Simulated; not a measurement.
# Si_Mg in MgO (Fm-3m), charge −1, part 2 of 2

Wanted: the geometry of Si_Mg at charge −1 in MgO (Fm-3m), and the states that it brings. We take a cell of 54 host atoms with 1 Mg taken out and 1 Si put in.

Plane-wave PAW DFT, r2SCAN; relaxation and single points of a defect supercell at fixed charge in a uniform background.

So far: The structure; Relaxing the atoms, r2SCAN.

**3. Single point on the relaxed structure**

Level of this step: plane-wave PAW DFT, r2SCAN; single point of a charged defect supercell on the structure relaxed with r2SCAN; PAW set soft_1.

The relaxed structure is kept and the sampling changed to a 2×2×2 shifted mesh. This run also reports how far each state near the gap is spread, and the spin density at the nuclei.

The sampling is now a 2×2×2 shifted mesh.

Contents of qm1_M1.point/input.yaml:

```yaml
crystal:
  checkpoint: "../qm1_M1.relax.run"
  host: checkpoint
total_charge: -1
basis:
  ecutwfc: 500
  xc_grid: 2
hamiltonian:
  xc: r2scan
  pseudopotentials: { kind: paw, paw: { folder: soft_1 } }
kpoints:
  mp_grid: { grid: [2, 2, 2], shift: [0.5, 0.5, 0.5] }
magnetization:
  spin_polarized: true
  initial_magnetization: 1
  spin_locking: { lock_magnetization: hard }
scf:
  occupations: { method: fermi_dirac, width: 0.01 }
  max_iter: 100
output:
  forces: true
  eigenvalues: true
  charged_corrections:
    epsilon: 3.24
    static_epsilon: 10.37
    defect_position: [0.666667, 0.666667, 0.333333]
  eigenstates: { localisation: true }
  populations: true
  efg: {}
checkpoint:
  read: "../qm1_M1.relax.run"
  write: "../qm1_M1.point.run"
  compress: false
  write_wavefunctions: false
  write_every: 100000
```

On the command line:

```bash
$ dft run input.yaml --threads 4 --pin off --max-ram 7536MiB --backend cpu --events-out ev --progress --plain --runs-dir out
```

Numbers of over 12 decimals in the logs are rounded to 6 here.

The program printed:

```text
[...]
crystal.checkpoint: the structure is that of <dir>, a `relax` run, at its step 14: its result, under r2scan at a charge of -1 e; 54 atoms read, 0 with a starting moment; crystal.structure_sha256 for this input is
[...]
Crystal: 54 atoms, lattice volume = 502.776 Å³
Basis set: ecut = 500 eV, 12675 PW (Γ), exchange–correlation on 144×144×144 points (8 copies of the dense FFT grid, shifted against one another)
Bands: 268, of which v1, the nominal top of the filled ones, is band 214 counted from 1 (213 counted from 0)
Symmetry: 1 space group operations
[...]
k-points: 4 of 8 (time reversal used)
[...]
Stability of the state it starts from, as read at its close in the collinear treatment: not read, because the mixer in use, unlike msr1, does not test its closes by its own steps (another_mixer); its run was given moments
Starting moments: Σ|m| = 1 μB on 54 of 54 sites; this step starts from the density that it was given
[...]
SCF iter  11: F=-66146.525693 eV  HF=-66146.525693 eV  |F-HF|=6.40e-10  |Δ(HF+E_count)|=   1.19e-8  Δρ=5.57e-7 (↑5.40e-7 ↓5.57e-7)  dr2=3.74e-9  dr2_τ=6.79e-11  dr2_m=6.77e-11  M=1.000 μB ∫|m|=1.018 μB  ethr=4.67e-12  ⟨swp⟩=4.0  Hψ=4768  notcnv=0
SCF 1 converged in 11 iterations: F = -66146.525693 eV  dr2 = 3.74e-9
[...]
this state was not tested for a lower state beside it, because the mixer in use, unlike msr1, does not test its closes by its own steps (another_mixer; see scf.mixing.algorithm and scf.lower_state_search)
SCF converged after 11 iterations
Magnetization: 1.0000 μB (214.0000 up, 213.0000 down)
Absolute magnetization: 1.0178 μB (∫|ρ↑−ρ↓|, with the PAW one-centre terms)
[...]
Per-site moments (μB) at R_I (Å): [(0.00229478, 0.795287), (0.00902639, 0.831856), (0.0042567, 0.860051), [... 51 left out ...]
Free energy (F): -66146.525693 eV
[...]
Internal energy: -66146.525693 eV  (E = F + TS)
E sigma→0 (E₀):  -66146.525693 eV
Fermi energy:    14.373569 (↑ 14.915364, ↓ 12.928180) eV
[...]
--- Forces (eV/Å), atoms counted from 1 ---
  atom   1  Mg    -0.01550476    -0.01875254    -0.03547636
  atom   2  O     -0.03517764     0.02921470    -0.04394521
  [... 18 atoms left out ...]
  atom  21  Mg    -0.05873031     0.07620219    -0.00236064
  [... 6 atoms left out ...]
  atom  28  O     -0.16487005    -0.06639776    -0.30594745
  [... 3 atoms left out ...]
  atom  32  O     -0.05896337    -0.18701683    -0.05899560
  [... 1 atom left out ...]
  atom  34  O      0.19735817     0.04976641     0.10793332
  [... 2 atoms left out ...]
  atom  37  Mg    -0.00114655     0.07468230    -0.05901880
  [... 1 atom left out ...]
  atom  39  Mg    -0.04807118    -0.02236861    -0.04927204
  [... 4 atoms left out ...]
  atom  44  O     -0.31478830    -0.06646222    -0.16637913
  [... 1 atom left out ...]
  atom  46  O      0.05624022     0.27879996     0.05551854
  [... 3 atoms left out ...]
  atom  50  O      0.10769280     0.05196975     0.19597289
  atom  51  Si     0.19811201    -0.13471782     0.18550227
  [... 3 atoms left out ...]
  max |Σ_I F_I| component: 1.67e-3 eV/Å
--- PAW observables at the nuclei: V_zz in 10²¹ V/m², potentials from the cell's mean, atoms counted from 1 ---
  [... 40 lines on atoms farther from the defect left out ...]
  atom  21  Mg V_zz =    +0.734207   η = 0.3965   by run symmetry: allowed
            electrostatic potential = -1105.697174 V   contact ρ = 7811.742741 e/Å³   contact ρ_s (e/Å³): all electrons +0.288265, valence +0.282384
  [... 12 lines on atoms farther from the defect left out ...]
  atom  28  O  V_zz =    +3.880313   η = 0.2405   by run symmetry: allowed
[...]
atom  32  O  V_zz =    -3.341932   η = 0.1350   by run symmetry: allowed
[...]
atom  34  O  V_zz =    -3.370229   η = 0.0548   by run symmetry: allowed
[...]
atom  37  Mg V_zz =    +0.734664   η = 0.4033   by run symmetry: allowed
[...]
atom  39  Mg V_zz =    +0.787465   η = 0.2644   by run symmetry: allowed
[...]
atom  44  O  V_zz =    +3.874162   η = 0.2416   by run symmetry: allowed
[...]
atom  46  O  V_zz =    +3.836677   η = 0.1040   by run symmetry: allowed
[...]
atom  50  O  V_zz =    -3.370181   η = 0.0552   by run symmetry: allowed
[...]
atom  51  Si V_zz =    -7.289944   η = 0.1069   by run symmetry: allowed
[...]
--- Charged-cell corrections in eV (Makov–Payne, q = -1.000 e, ε = 3.240 of the electrons, 10.370 with the ions) ---
[...]
E_corr1          = +0.807157  (monopole, q²α_M/2εL)
  F Makov-Payne    = n/a  (the rows are of the electrons' constant alone; dft place-levels tells what screens the charge)
[...]
--- Band table (eV; the first three rows and the last of 8) ---
[...]
[... further k-points left out ...]
--- Löwdin populations: 54 sites ---
  site symbol       q [e]    m [muB]
     0     Mg      8.4462     0.0110
     1      O      7.4373     0.0123
  [... 18 atoms left out ...]
    20     Mg      8.4476     0.0113
  [... 6 atoms left out ...]
    27      O      7.1864     0.0194
  [... 3 atoms left out ...]
    31      O      7.3933     0.0122
  [... 1 atom left out ...]
    33      O      7.3935     0.0128
  [... 2 atoms left out ...]
    36     Mg      8.4477     0.0113
  [... 1 atom left out ...]
    38     Mg      8.4446     0.0071
  [... 4 atoms left out ...]
    43      O      7.1861     0.0195
  [... 1 atom left out ...]
    45      O      7.1860     0.0190
  [... 3 atoms left out ...]
    49      O      7.3934     0.0128
    50     Si      3.5282     0.1067
  [... 3 atoms left out ...]
  spilling = 0.008765 (of n_electrons = 427.000000)
```

Run time: 2.7 min. Hardware: 4 threads of Arm Neoverse V1, shared host; peak memory 3.8 GiB.

Under r2SCAN at a 2×2×2 shifted mesh the largest force component on this structure is 0.31 eV/Å, so it isn't at rest in these settings.

From eigenstates.tsv, first k-point; energies on the run's zero. The participation number counts the atoms that a state is spread over, of 54; bands count from 0.

| spin | band | energy (eV) | occupation | participation | largest share on | share |
| --- | --- | --- | --- | --- | --- | --- |
| down | 207 | 7.406 | 1.00 | 19.8 | O32 | 0.14 |
| down | 208 | 7.486 | 1.00 | 11.5 | O32 | 0.23 |
| down | 209 | 7.489 | 1.00 | 14.5 | O32 | 0.17 |
| down | 210 | 7.690 | 1.00 | 23.0 | O32 | 0.10 |
| down | 211 | 7.815 | 1.00 | 9.6 | O34 | 0.18 |
| down | 212 | 11.583 | 1.00 | 5.2 | Si51 | 0.39 |
| down | 213 | 14.090 | 0.00 | 47.7 | Si51 | 0.06 |
| down | 214 | 15.258 | 0.00 | 15.9 | Si51 | 0.20 |
| down | 215 | 15.513 | 0.00 | 11.7 | Si51 | 0.24 |
| down | 216 | 15.923 | 0.00 | 33.5 | Si51 | 0.10 |
| down | 217 | 16.093 | 0.00 | 47.8 | Si51 | 0.05 |
| up | 208 | 7.460 | 1.00 | 11.5 | O32 | 0.23 |
| up | 209 | 7.466 | 1.00 | 14.4 | O32 | 0.17 |
| up | 210 | 7.664 | 1.00 | 22.8 | O32 | 0.10 |
| up | 211 | 7.791 | 1.00 | 9.6 | O34 | 0.19 |
| up | 212 | 11.471 | 1.00 | 5.2 | Si51 | 0.39 |
| up | 213 | 13.991 | 1.00 | 47.5 | Si51 | 0.06 |
| up | 214 | 15.178 | 0.00 | 16.0 | Si51 | 0.20 |
| up | 215 | 15.371 | 0.00 | 11.2 | Si51 | 0.25 |
| up | 216 | 15.815 | 0.00 | 32.5 | Si51 | 0.10 |
| up | 217 | 16.008 | 0.00 | 48.1 | Si51 | 0.05 |
| up | 218 | 16.462 | 0.00 | 42.2 | O26 | 0.04 |

Valence electrons by atom (Löwdin), nearest atoms first, with the excess over far atoms of the same element, which can also hold differences between inequivalent host sites (the log counts sites from 0):

| atom | distance from the centre (Å) | electrons | excess |
| --- | --- | --- | --- |
| Si51 | 0.32 | 3.528 | - |
| O28 | 2.03 | 7.186 | -0.251 |
| O44 | 2.03 | 7.186 | -0.251 |
| O46 | 2.03 | 7.186 | -0.251 |
| O34 | 2.34 | 7.393 | -0.044 |
| O32 | 2.35 | 7.393 | -0.044 |
| O50 | 2.35 | 7.393 | -0.044 |
| Mg39 | 2.87 | 8.445 | -0.015 |

The atoms' spheres hold 0.44 of the 1 μB, none over 0.02 μB.

Contact couplings A = (2/3) μ0 ge μB gN μN ρs / (2S h), for each element's most abundant magnetic isotope:

| atom | isotope | distance from the centre (Å) | contact spin density (e/Å³) | A (MHz) |
| --- | --- | --- | --- | --- |
| O12 | 17O | 4.70 | 1.39 | -125.2 |
| O48 | 17O | 4.70 | 1.34 | -120.0 |
| O10 | 17O | 4.70 | 1.33 | -119.9 |
| O46 | 17O | 2.03 | 1.07 | -96.1 |
| O28 | 17O | 2.03 | 1.04 | -93.7 |
| O44 | 17O | 2.03 | 1.04 | -93.6 |
| O6 | 17O | 6.28 | 0.943 | -84.7 |
| O30 | 17O | 3.64 | 0.893 | -80.2 |
| O8 | 17O | 3.64 | 0.892 | -80.2 |
| O54 | 17O | 3.62 | 0.846 | -76.0 |

From the caveats of place-levels on the r2SCAN run of this state at a 2×2×2 shifted mesh, each cut to its opening words:

- charge −1 (1 μB): it parts from the run at its places by a charge that spreads by about 2.6 Å along one vector (1.3 Å or more is wide), by its potential at epsilon 3.24, taken [...]
- charge −1 (1 μB): a band-filling correction moves a carrier to the host's band edge, which changes its energy by -1.255 eV
- charge −1 (1 μB): its alignment with the host at atomic sites is doubtful: the cell is too small to show whether the defect's potential has decayed: take a larger one
- charge −1 (1 μB): the far atoms show a dipole or second moment of the defect's charge, for which the correction takes or leaves out 0.178 eV: further moments aren't read, and [...]
- charge −1 (1 μB): its moments are held at its close (magnetization.spin_locking), by a field of 0.284 eV a Bohr magneton, and its energy and levels are of the state that this [...]
- charge −1 (1 μB): flagged: stability check not made

**4. Summary of results**

* charge: −1
* total moment: 1.00 μB, locked in the input
* energy gained in the first finished relaxation of this state as set up: 1.42 eV, from the randomly displaced start
* largest displacement from the ideal sites: 0.32 Å
* neighbours of Si51: O 1.85, O 1.85, O 1.85, O 2.54, O 2.54, O 2.55 Å
* move of Si51 off its site: 0.32 Å
* states at the filling edge: highest filled above lowest empty

At charge −1 the cell relaxes by 1.42 eV from its start (a figure that depends in part on that start) in its first finished relaxation; after the last one (r2SCAN) atoms stand up to 0.32 Å from the ideal sites. place-levels (r2SCAN) holds charge −1 at 1 μB, and puts (0/−1) at 5.72 eV (with band filling) above the valence top, with a gap of 5.68 eV. The energy fell by 1.416 eV from the randomly displaced start; against the sites as typed, Si51 ends farthest off, by 0.32 Å, once the mean shift is taken out. Against a neutral run at the same places, place-levels reads the difference in charge as wide (2.63 Å where it is widest against the cell, wide from 1.26 Å); the carrier so read can be that of either run. Under r2SCAN at a 2×2×2 shifted mesh, the highest filled level lies above the lowest empty one, over k-points or spin channels, under a smearing of 0.01 eV. Under r2SCAN at a 2×2×2 shifted mesh, the place-levels run that reads this state adds a band-filling term of -1.26 eV, which it does where it finds carriers beyond a band edge of the host. Under r2SCAN the spin or a carrier reads as spread out; as far as it is, those hyperfine couplings shrink as the cell grows and aren't those of a centre alone. Limits: the images are only 8.9 Å apart; r2SCAN makes the gap too small and tends to spread out bound carriers; force components of up to 0.31 eV/Å remain in a run at the final settings.

[Logs are printed without paths, hosts, clocks, repeated set-up lines and the standing remarks that a program may print on its own settings, such as how far it seeks lower states.]

[Hosts, paths, dates, database ids (printed as entryN), source tags and the programs' standing remarks are cut or masked in the printed files.]

[A defect's name tells the site on which it was built; relaxed atoms can leave that site.]

[For some hosts the program warned that the k-mesh of the response run may be too coarse for force constants and the static dielectric constant; such warnings are not shown here.]
